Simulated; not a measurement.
## The substitutional impurity Ge_Mg in MgF2 (P4_2/mnm) at charge −1

Wanted: the geometry of Ge_Mg at charge −1 in MgF2 (P4_2/mnm), and the states that it brings. We take a cell of 72 host atoms with 1 Mg taken out and 1 Ge put in.

Method: plane-wave PAW DFT, PBEsol; relaxation and single points of a defect supercell at fixed charge in a uniform background.

## (1) The structure

The cell holds 72 atoms: 23 Mg, 48 F and 1 Ge. Cell: a = 9.279 Å, b = 9.279 Å, c = 9.191 Å, α = 90.0°, β = 90.0°, γ = 90.0°. It derives from MgF2 (space group P4_2/mnm). Nearest the centre at fractional (0.500, 0.500, 0.667): Ge68 at 0.00 Å, F15 at 1.99 Å, F71 at 1.99 Å, F28 at 2.00 Å, F54 at 2.00 Å, F34 at 2.00 Å, F48 at 2.00 Å, Mg62 at 3.06 Å. The cell carries charge −1.

Coordinates:

```xyz
72
Lattice="9.2787 0.0000 0.0000 0.0000 9.2787 0.0000 0.0000 0.0000 9.1909" Properties=species:S:1:pos:R:3 pbc="T T T"
Mg    2.3197    2.3197    1.5318
Mg    0.0000    0.0000    0.0000
F     3.2315    3.2315    0.0000
F     3.7276    0.9118    1.5318
F     1.4079    1.4079    0.0000
F     0.9118    3.7276    1.5318
Mg    2.3197    2.3197    4.5955
Mg    0.0000    0.0000    3.0636
F     3.2315    3.2315    3.0636
F     3.7276    0.9118    4.5955
F     1.4079    1.4079    3.0636
F     0.9118    3.7276    4.5955
Mg    2.3197    2.3197    7.6591
Mg    0.0000    0.0000    6.1273
F     3.2315    3.2315    6.1273
F     3.7276    0.9118    7.6591
F     1.4079    1.4079    6.1273
F     0.9118    3.7276    7.6591
Mg    2.3197    6.9591    1.5318
Mg    0.0000    4.6394    0.0000
F     3.2315    7.8709    0.0000
F     3.7276    5.5512    1.5318
F     1.4079    6.0472    0.0000
F     0.9118    8.3669    1.5318
Mg    2.3197    6.9591    4.5955
Mg    0.0000    4.6394    3.0636
F     3.2315    7.8709    3.0636
F     3.7276    5.5512    4.5955
F     1.4079    6.0472    3.0636
F     0.9118    8.3669    4.5955
Mg    2.3197    6.9591    7.6591
Mg    0.0000    4.6394    6.1273
F     3.2315    7.8709    6.1273
F     3.7276    5.5512    7.6591
F     1.4079    6.0472    6.1273
F     0.9118    8.3669    7.6591
Mg    6.9591    2.3197    1.5318
Mg    4.6394    0.0000    0.0000
F     7.8709    3.2315    0.0000
F     8.3669    0.9118    1.5318
F     6.0472    1.4079    0.0000
F     5.5512    3.7276    1.5318
Mg    6.9591    2.3197    4.5955
Mg    4.6394    0.0000    3.0636
F     7.8709    3.2315    3.0636
F     8.3669    0.9118    4.5955
F     6.0472    1.4079    3.0636
F     5.5512    3.7276    4.5955
Mg    6.9591    2.3197    7.6591
Mg    4.6394    0.0000    6.1273
F     7.8709    3.2315    6.1273
F     8.3669    0.9118    7.6591
F     6.0472    1.4079    6.1273
F     5.5512    3.7276    7.6591
Mg    6.9591    6.9591    1.5318
Mg    4.6394    4.6394    0.0000
F     7.8709    7.8709    0.0000
F     8.3669    5.5512    1.5318
F     6.0472    6.0472    0.0000
F     5.5512    8.3669    1.5318
Mg    6.9591    6.9591    4.5955
Mg    4.6394    4.6394    3.0636
F     7.8709    7.8709    3.0636
F     8.3669    5.5512    4.5955
F     6.0472    6.0472    3.0636
F     5.5512    8.3669    4.5955
Mg    6.9591    6.9591    7.6591
Ge    4.6394    4.6394    6.1273
F     7.8709    7.8709    6.1273
F     8.3669    5.5512    7.6591
F     6.0472    6.0472    6.1273
F     5.5512    8.3669    7.6591
```

Screening for the image-charge correction: ε∞ = (2.03, 2.03, 2.06), ε0 = (5.73, 5.73, 4.84), from a response run on this crystal (DFPT, PBEsol) at that run's own cell.

The cell's shortest repeat is 9.2 Å.

The run is spin-polarised, with the moment locked to 1 μB.

## (2) Relaxation, PBEsol

Each atom starts 0.05 Å or so off its site in a random direction: a symmetric start keeps its symmetry, and would miss off-centre moves and Jahn–Teller distortions. Forces are taken at one point at (¼, ¼, ¼). The cell holds 1 electron more than the neutral one, with a uniform background that keeps it neutral on the whole. The electron count is odd, so at least one spin is unpaired; this run locks the moment at 1 μB.

File qm1_M1.relax/input.yaml:

```yaml
crystal:
  lattice:
    - [4.63936861, 0.0, 0.0]
    - [0.0, 4.63936861, 0.0]
    - [0.0, 0.0, 3.06364118]
  atoms:
    - { symbol: Mg, position: [0.5, 0.5, 0.5] }
    - { symbol: Mg, position: [0.0, 0.0, 0.0] }
    - { symbol: F, position: [0.69653738, 0.69653738, 0.0] }
    - { symbol: F, position: [0.80346262, 0.19653738, 0.5] }
    - { symbol: F, position: [0.30346262, 0.30346262, 0.0] }
    - { symbol: F, position: [0.19653738, 0.80346262, 0.5] }
  supercell: [2, 2, 3]
  defects: [{ substitution: { at: 67, symbol: Ge } }]
total_charge: -1
basis:
  ecutwfc: 420
  xc_grid: 2
hamiltonian:
  xc: pbesol
  pseudopotentials: { kind: paw, paw: { folder: soft_1 }, xc_functional: pbe }
kpoints:
  mp_grid: { grid: [1, 1, 1], shift: [0.25, 0.25, 0.25] }
magnetization:
  spin_polarized: true
  initial_magnetization: 1
  spin_locking: { lock_magnetization: hard }
scf:
  occupations: { method: fixed }
  max_iter: 60
output:
  forces: true
  charged_corrections: { epsilon: [2.03, 2.03, 2.06], static_epsilon: [5.73, 5.73, 4.84] }
relax:
  f_tol: 0.02
  max_steps: 80
  random_displacement: { amplitude: 0.05, seed: 6192 }
checkpoint:
  write: "../qm1_M1.relax.run"
  compress: false
  write_wavefunctions: true
  write_every: 100000
```

Command:

```
$ dft run input.yaml --threads 4 --pin off --max-ram 15073MiB --backend cpu --events-out ev --progress --plain --runs-dir out
```

Numbers of over 12 decimals in the logs are rounded to 6 here.

The program printed:

```text
[... repeated set-up lines and file paths are left out, and long positions are rounded to six places ...]
Engine: dft, aarch64-unknown-linux-gnu
Pseudopotentials: kind: paw
Pseudopotential: Mg, paw, valence charge 10, recommended cutoff 420 eV (normal), soft_1/Mg.paw
Pseudopotential: F, paw, valence charge 7, recommended cutoff 420 eV (normal), soft_1/F.paw
Pseudopotential: Ge, paw, valence charge 14, recommended cutoff 420 eV (normal), soft_1/Ge.paw
Functional definition: PBEsol
  exchange = pbesol_x
  correlation = pbesol_c
Crystal: 72 atoms, lattice volume = 791.292 Å³
Basis set: ecut = 420 eV, 15483 PW (Γ), exchange–correlation on 128×128×128 points (8 copies of the dense FFT grid, shifted against one another)
Bands: 363, of which v1, the nominal top of the filled ones, is band 291 counted from 1 (290 counted from 0)
Symmetry: 1 space group operations
k-points: 1
Non-local potential: Mg, projectors of the file, l = 0: 3, l = 1: 2, l = 2: 1
Non-local potential: F, projectors of the file, l = 0: 2, l = 1: 2, l = 2: 1
Non-local potential: Ge, projectors of the file, l = 0: 2, l = 1: 2, l = 2: 3, l = 3: 1
PAW form: soft (Blöchl's): semilocal exchange-correlation on the pseudo side does not see the compensation charge
PAW frozen core: Mg, regenerated for the run's functional, and the local potential with it (the file was generated under x = pbe(κ = 0.804, μ = 0.219515), c = pbe(β = 0.066725))
PAW frozen core: F, regenerated for the run's functional, and the local potential with it (the file was generated under x = pbe(κ = 0.804, μ = 0.219515), c = pbe(β = 0.066725))
PAW frozen core: Ge, regenerated for the run's functional, and the local potential with it (the file was generated under x = pbe(κ = 0.804, μ = 0.219515), c = pbe(β = 0.066725))
PAW one-centre angular grid: Mg, 110 points (default); XC on 64 Gauss nodes
PAW one-centre angular grid: F, 110 points (default); XC on 64 Gauss nodes
PAW one-centre angular grid: Ge, 590 points (default); XC on 64 Gauss nodes
Initial density: superposition of atomic densities (chi_scale 0.1, normalization cell, long waves kept (reshape's long-wave potential 0.06 eV rms))
Starting moments: Σ|m| = 1 μB on 72 of 72 sites
Initial wavefunctions: pseudopotential atomic-orbital guess
Functional: x = pbesol(κ = 0.804, μ = 0.123457), c = pbesol(β = 0.046)
SCF iter   1: F=—  HF=-86781.165320 eV  |F-HF|=—  |Δ(HF+E_count)|=         —  Δρ=5.94e-2 (↑5.82e-2 ↓5.94e-2)  dr2=7.43e1  dr2_m=1.27e-2  M=1.000 μB ∫|m|=1.003 μB  β_m=0.30  ethr=3.10e-3  ⟨swp⟩=5.0  Hψ=2158  notcnv=0  defer=140
preconditioner: auto → Resta (q_TF=auto, 2.591 Å⁻¹)  ε∞=3.7  [insulator: Δε(μ)=0.963 eV  Ē_g=13.732 eV  n_scr=250 (ndim 8)  ℏωp=22.5 eV  f_vac=0.005  ε∞_Penn≈3.7]
spin=Collinear: Resta preconditioning applied to the charge; magnetization (m = ρ↑ − ρ↓) channel mixes plain (no charge-response kernel on spin).
SCF iter   2: F=—  HF=-86763.841549 eV  |F-HF|=—  |Δ(HF+E_count)|=    1.73e1  Δρ=3.43e-2 (↑3.31e-2 ↓3.43e-2)  dr2=2.86e1  dr2_m=7.16e-3  M=1.000 μB ∫|m|=1.005 μB  β_m=0.49  ethr=3.10e-3  ⟨swp⟩=2.0  Hψ=1321  notcnv=0  defer=134
SCF iter   3: F=—  HF=-86755.897958 eV  |F-HF|=—  |Δ(HF+E_count)|=    7.94e0  Δρ=1.06e-2 (↑1.02e-2 ↓1.06e-2)  dr2=4.05e0  dr2_m=1.22e-3  M=1.000 μB ∫|m|=1.013 μB  β_m=0.65  ethr=3.10e-3  ⟨swp⟩=2.5  Hψ=1230  notcnv=0  defer=140
SCF iter   4: F=—  HF=-86754.828413 eV  |F-HF|=—  |Δ(HF+E_count)|=    1.07e0  Δρ=2.35e-3 (↑2.34e-3 ↓2.35e-3)  dr2=2.09e-1  dr2_m=3.80e-5  M=1.000 μB ∫|m|=1.021 μB  β_m=0.73  ethr=6.97e-4  ⟨swp⟩=2.5  Hψ=1118  notcnv=0  defer=139
SCF iter   5: F=—  HF=-86754.825843 eV  |F-HF|=—  |Δ(HF+E_count)|=   2.57e-3  Δρ=1.08e-3 (↑1.04e-3 ↓1.08e-3)  dr2=2.49e-2  dr2_m=1.48e-5  M=1.000 μB ∫|m|=1.023 μB  β_m=0.81  ethr=3.59e-5  ⟨swp⟩=2.0  Hψ=1083  notcnv=0  defer=141
SCF iter   6: F=—  HF=-86754.835648 eV  |F-HF|=—  |Δ(HF+E_count)|=   9.81e-3  Δρ=6.20e-4 (↑6.12e-4 ↓6.20e-4)  dr2=7.12e-3  dr2_m=1.67e-6  M=1.000 μB ∫|m|=1.023 μB  β_m=0.73  ethr=4.28e-6  ⟨swp⟩=2.5  Hψ=994  notcnv=0  defer=141
SCF iter   7: F=—  HF=-86754.837722 eV  |F-HF|=—  |Δ(HF+E_count)|=   2.07e-3  Δρ=1.03e-4 (↑1.03e-4 ↓1.00e-4)  dr2=2.50e-4  dr2_m=6.80e-8  M=1.000 μB ∫|m|=1.023 μB  β_m=0.87  ethr=1.23e-6  ⟨swp⟩=2.0  Hψ=1062  notcnv=0  defer=141
SCF iter   8: F=—  HF=-86754.838126 eV  |F-HF|=—  |Δ(HF+E_count)|=   4.04e-4  Δρ=4.93e-5 (↑4.93e-5 ↓4.90e-5)  dr2=4.53e-5  dr2_m=2.67e-8  M=1.000 μB ∫|m|=1.023 μB  β_m=0.75  ethr=4.31e-8  ⟨swp⟩=2.0  Hψ=989  notcnv=0  defer=141
SCF iter   9: F=-86754.838124 eV  HF=-86754.838122 eV  |F-HF|=2.15e-6  |Δ(HF+E_count)|=   4.18e-6  Δρ=1.23e-5 (↑1.23e-5 ↓1.22e-5)  dr2=3.40e-6  dr2_m=2.88e-9  M=1.000 μB ∫|m|=1.023 μB  ethr=1.72e-9  ⟨swp⟩=4.0  Hψ=2109  notcnv=0
SCF 1 converged in 9 iterations: F = -86754.838124 eV  dr2 = 3.40e-6
  greatest PAW one-centre occupation: 1.000 electrons in one spin orbital (limit 2), on the Mg atom at site 49 (counted from 0), in its partial waves of l = 0
relax step   1: F+E_penalty+E_count = -86754.83812391 eV  Δ(F+E_penalty+E_count) = +0.000e0 eV  max|allowed force component| = 2.325e0 eV/Å  Δτ_max = 0.0000 Å  (9 SCF iters, dr2 threshold 1.00e-5 eV, accepted)
[... the SCF cycles and remarks between the steps are left out from here to the last step ...]
relax step   2: F+E_penalty+E_count = -86756.34347469 eV  Δ(F+E_penalty+E_count) = -1.505e0 eV  max|allowed force component| = 1.117e0 eV/Å  Δτ_max = 0.1031 Å  (6 SCF iters, dr2 threshold 1.00e-4 eV, accepted)
relax step   3: F+E_penalty+E_count = -86757.06726575 eV  Δ(F+E_penalty+E_count) = -7.238e-1 eV  max|allowed force component| = 4.280e-1 eV/Å  Δτ_max = 0.2000 Å  (27 SCF iters, dr2 threshold 7.79e-5 eV, accepted)
relax step   4: F+E_penalty+E_count = -86757.24291414 eV  Δ(F+E_penalty+E_count) = -1.756e-1 eV  max|allowed force component| = 5.065e-1 eV/Å  Δτ_max = 0.1557 Å  (11 SCF iters, dr2 threshold 2.69e-5 eV, accepted)
relax step   5: F+E_penalty+E_count = -86757.35375220 eV  Δ(F+E_penalty+E_count) = -1.108e-1 eV  max|allowed force component| = 7.440e-1 eV/Å  Δτ_max = 0.1939 Å  (6 SCF iters, dr2 threshold 3.77e-5 eV, accepted)
relax step   6: F+E_penalty+E_count = -86757.42891001 eV  Δ(F+E_penalty+E_count) = -7.516e-2 eV  max|allowed force component| = 6.125e-1 eV/Å  Δτ_max = 0.1948 Å  (6 SCF iters, dr2 threshold 1.00e-4 eV, accepted)
relax step   7: F+E_penalty+E_count = -86757.57071421 eV  Δ(F+E_penalty+E_count) = -1.418e-1 eV  max|allowed force component| = 1.553e-1 eV/Å  Δτ_max = 0.2000 Å  (5 SCF iters, dr2 threshold 1.00e-4 eV, accepted)
relax step   8: F+E_penalty+E_count = -86757.56300840 eV  Δ(F+E_penalty+E_count) = +7.706e-3 eV  max|allowed force component| = 1.681e-1 eV/Å  Δτ_max = 0.2000 Å  (8 SCF iters, dr2 threshold 1.55e-6 eV, rejected (line search))
relax step   9: F+E_penalty+E_count = -86757.59500222 eV  Δ(F+E_penalty+E_count) = -2.429e-2 eV  max|allowed force component| = 1.162e-1 eV/Å  Δτ_max = 0.1000 Å  (8 SCF iters, accepted)
relax step  10: F+E_penalty+E_count = -86757.60322675 eV  Δ(F+E_penalty+E_count) = -8.225e-3 eV  max|allowed force component| = 7.111e-2 eV/Å  Δτ_max = 0.0719 Å  (6 SCF iters, dr2 threshold 8.67e-7 eV, accepted)
relax step  11: F+E_penalty+E_count = -86757.60532056 eV  Δ(F+E_penalty+E_count) = -2.094e-3 eV  max|allowed force component| = 8.111e-3 eV/Å  Δτ_max = 0.0253 Å  (5 SCF iters, dr2 threshold 1.89e-6 eV, accepted)
iter 1 solved again at ethr=6.92e-11 eV; its pass at ethr=3.10e-3 eV (dr2=4.02e-7 eV) is discarded
SCF iter   1: F=—  HF=-86757.605320 eV  |F-HF|=—  |Δ(HF+E_count)|=         —  Δρ=3.79e-6 (↑3.79e-6 ↓3.75e-6)  dr2=4.03e-7  dr2_m=2.12e-9  M=1.000 μB ∫|m|=1.033 μB  β_m=0.30  ethr=6.92e-11  ⟨swp⟩=1.0  Hψ=1770  notcnv=0  defer=132
SCF iter   2: F=—  HF=-86757.605320 eV  |F-HF|=—  |Δ(HF+E_count)|=   6.17e-8  Δρ=2.77e-6 (↑2.77e-6 ↓2.73e-6)  dr2=2.36e-7  dr2_m=1.29e-9  M=1.000 μB ∫|m|=1.033 μB  β_m=0.65  ethr=6.92e-11  ⟨swp⟩=1.5  Hψ=595  notcnv=0  defer=132
SCF iter   3: F=-86757.605321 eV  HF=-86757.605321 eV  |F-HF|=4.70e-9  |Δ(HF+E_count)|=   1.30e-7  Δρ=9.55e-7 (↑9.42e-7 ↓9.55e-7)  dr2=2.02e-8  dr2_m=1.05e-10  M=1.000 μB ∫|m|=1.033 μB  ethr=1.72e-11  ⟨swp⟩=2.0  Hψ=2021  notcnv=0
SCF 12 converged in 3 iterations: F = -86757.605321 eV  dr2 = 2.02e-8
relax step  12: F+E_penalty+E_count = -86757.60532062 eV  Δ(F+E_penalty+E_count) = -5.975e-8 eV  max|allowed force component| = 8.122e-3 eV/Å  Δτ_max = 0.0000 Å  (3 SCF iters, accepted)
NSCF: frozen V_eff on 1 k-points
the band table was solved once a step of the walk had ended and its energy, with any forces and stress, was formed, with the checks that follow a solve (2995 applications of the Hamiltonian). They found nothing against the state; [...]
SCF converged after 3 iterations
Magnetization: 1.0000 μB (291.0000 up, 290.0000 down)
Absolute magnetization: 1.0403 μB (∫|ρ↑−ρ↓|, with the PAW one-centre terms)
Spin contamination: 0.0019 ħ² per cell (⟨S²⟩ above its minimum at these occupations)
Per-site moments (μB) at R_I (Å): [(0.000110565, 0.807344), (3.3073343069556826e-5, 0.813395), (0.000416198, 0.807344), [... 69 left out ...]
Free energy (F): -86757.605321 eV
Harris-Foulkes:  -86757.605321 eV  (|F-HF|=4.70e-9)
Internal energy: -86757.605321 eV  (E = F + TS)
E sigma→0 (E₀):  -86757.605321 eV
Fermi energy:    8.797579 (↑ 8.797579, ↓ 4.709775) eV
--- Per-component energies (eV) ---
  E_band       = -9653.165445
  E_kinetic    = 11289.278120
  E_local      = -66769.347532  (includes V_loc(G=0)·N_el)
  E_nonlocal   = 8909.009391
  E_hartree    = 23633.857890
  E_xc         = -4363.618721
  E_vxc        = -5609.403696  (∫ρ·V_xc dr)
  E_paw        = -18147.066193  (= ΣΔE_a)
  E_vpaw       = -4740.446708  (= ΣTr[D̂ρ^β])
  E_aug_tail   = 0.029370  (compensation charges beyond the density's cutoff)
  E_ewald      = -41314.056665
  E_core_change = 4.309019  (= ΣΔE_core)
  E_smearing   = -0.000000  (= −TS)
  E_closure    = -0.000000  (closes the sum)
  E_deformation_potential = -12.929532  (in the stress; not in F)
  Σ components = -86757.605321   (vs F -86757.605321, Δ=0.00e0)
--- Forces (eV/Å), atoms counted from 1 ---
  atom   1  Mg    -0.00367950    -0.00258008     0.00094757
  atom   2  Mg    -0.00078908    -0.00129805    -0.00112174
  [... 12 atoms left out ...]
  atom  15  F     -0.00496442    -0.00170185     0.00117986
  [... 12 atoms left out ...]
  atom  28  F     -0.00000579     0.00294035    -0.00253319
  [... 5 atoms left out ...]
  atom  34  F     -0.00629183    -0.00667215    -0.00401558
  atom  35  F     -0.00144463    -0.00069754     0.00269906
  [... 12 atoms left out ...]
  atom  48  F      0.00734875     0.00511569     0.00323852
  [... 5 atoms left out ...]
  atom  54  F     -0.00119544    -0.00053954     0.00260089
  [... 1 atom left out ...]
  atom  56  Mg     0.00546416     0.00337282    -0.00410956
  [... 5 atoms left out ...]
  atom  62  Mg    -0.00728205    -0.00195658     0.00316884
  [... 5 atoms left out ...]
  atom  68  Ge    -0.00027219    -0.00051796     0.00158329
  [... 2 atoms left out ...]
  atom  71  F      0.00658131     0.00152716    -0.00115151
  [... 1 atom left out ...]
  max |Σ_I F_I| component: 2.04e-5 eV/Å
--- Charged-cell corrections in eV (Makov–Payne, q = -1.000 e, ε = [5.730, 5.730, 4.840]) ---
  F (periodic)     = -86757.605321  (uncorrected; the corrections below are reported, never added to it)
  E_corr1          = +0.406973  (monopole, q²α_M/2ε̄L, of the cell on which ε is isotropic)
  F Makov-Payne    = -86757.198348  (F + E_corr1; no measured alignment; for a localised charge, not one spread in a band: unchecked)
  no potential alignment in this run, which stands beside a crystal: run the host's input off dft write-host-input, and read the two finished runs by dft place-levels (neither reads a slab, a wire or a sheet, whose cell leaves a vacuum)
--- Band table (eV) ---
  k-point 0 ↑: bands = ["-68.3035", "-68.3028", "-68.2523", "-68.2511", [... 355 left out ...] "17.8987", "17.9130", "17.9871", "18.0537"]
  k-point 0 ↓: bands = ["-68.3032", "-68.3027", "-68.2523", "-68.2510", [... 355 left out ...] "17.9088", "17.9232", "18.0138", "18.0684"]
--- Relaxed structure (12 steps of the walk, 11 accepted, 0 SCFs on fresh bases) ---
  F+E_penalty+E_count = -86757.60532062 eV   max|allowed force component| = 8.122e-3 eV/Å
  atoms:
    - { symbol: Mg, position: [0.251582, 0.249460, 0.168930] }
    - { symbol: Mg, position: [0.000125, -0.001926, 0.001173] }
    [... 12 atoms left out ...]
    - { symbol: F, position: [0.328437, 0.340596, 0.671417] }
    [... 12 atoms left out ...]
    - { symbol: F, position: [0.393157, 0.602354, 0.473987] }
    [... 5 atoms left out ...]
    - { symbol: F, position: [0.360209, 0.596937, 0.891765] }
    - { symbol: F, position: [0.147366, 0.655255, 0.666276] }
    [... 12 atoms left out ...]
    - { symbol: F, position: [0.640887, 0.402848, 0.441682] }
    [... 5 atoms left out ...]
    - { symbol: F, position: [0.607571, 0.396989, 0.859438] }
    [... 1 atom left out ...]
    - { symbol: Mg, position: [0.496893, 0.499655, 0.005106] }
    [... 5 atoms left out ...]
    - { symbol: Mg, position: [0.503912, 0.499738, 0.328332] }
    [... 5 atoms left out ...]
    - { symbol: Ge, position: [0.500337, 0.499643, 0.666658] }
    [... 2 atoms left out ...]
    - { symbol: F, position: [0.672086, 0.658937, 0.661982] }
    [... 1 atom left out ...]
```

Elapsed: 5.8 min, on 4 threads of Arm Neoverse V1, shared host; peak memory 3.2 GiB.

Relaxation path:

```tsv
step	energy less that of the first step (eV)	largest force component (eV/Å)
1	0.0000	2.3247
2	-1.5054	1.1168
3	-2.2291	0.4280
4	-2.4048	0.5065
5	-2.5156	0.7440
6	-2.5908	0.6125
7	-2.7326	0.1553
8	-2.7249	0.1681
9	-2.7569	0.1162
10	-2.7651	0.0711
11	-2.7672	0.0081
12	-2.7672	0.0081
```

Relaxation step 8 was tried and not accepted.

The atoms that moved most (Å, from the sites as typed, ahead of the random displacement, the mean shift of all atoms taken out):

```tsv
atom	dx	dy	dz	length
F48	0.392	0.013	-0.536	0.664
F34	-0.389	-0.010	0.537	0.663
F45	0.232	-0.172	-0.071	0.298
F23	-0.231	0.171	0.071	0.296
F54	0.083	-0.041	0.240	0.257
F28	-0.083	0.040	-0.239	0.257
F15	-0.187	-0.069	0.043	0.204
F71	0.185	0.069	-0.043	0.203
```

The largest force component ends at 0.0081 eV/Å, within the tolerance of 0.02 eV/Å. The energy fell by 2.77 eV, counted from the randomly displaced start.

Neighbours of Ge68 at the end:

```tsv
atom	distance (Å)
F15	2.173
F71	2.174
F28	2.243
F54	2.244
F48	2.604
F34	2.605
Mg62	3.110
Mg56	3.111
```

(Part 1 of 2 ends here.)

[Logs are printed without paths, hosts, clocks, repeated set-up lines and the standing remarks that a program may print on its own settings, such as how far it seeks lower states.]

[Hosts, paths, dates, database ids (printed as entryN), source tags and the programs' standing remarks are cut or masked in the printed files.]

[A defect's name tells the site on which it was built; relaxed atoms can leave that site.]

[For some hosts the program warned that the k-mesh of the response run may be too coarse for force constants and the static dielectric constant; such warnings are not shown here.]
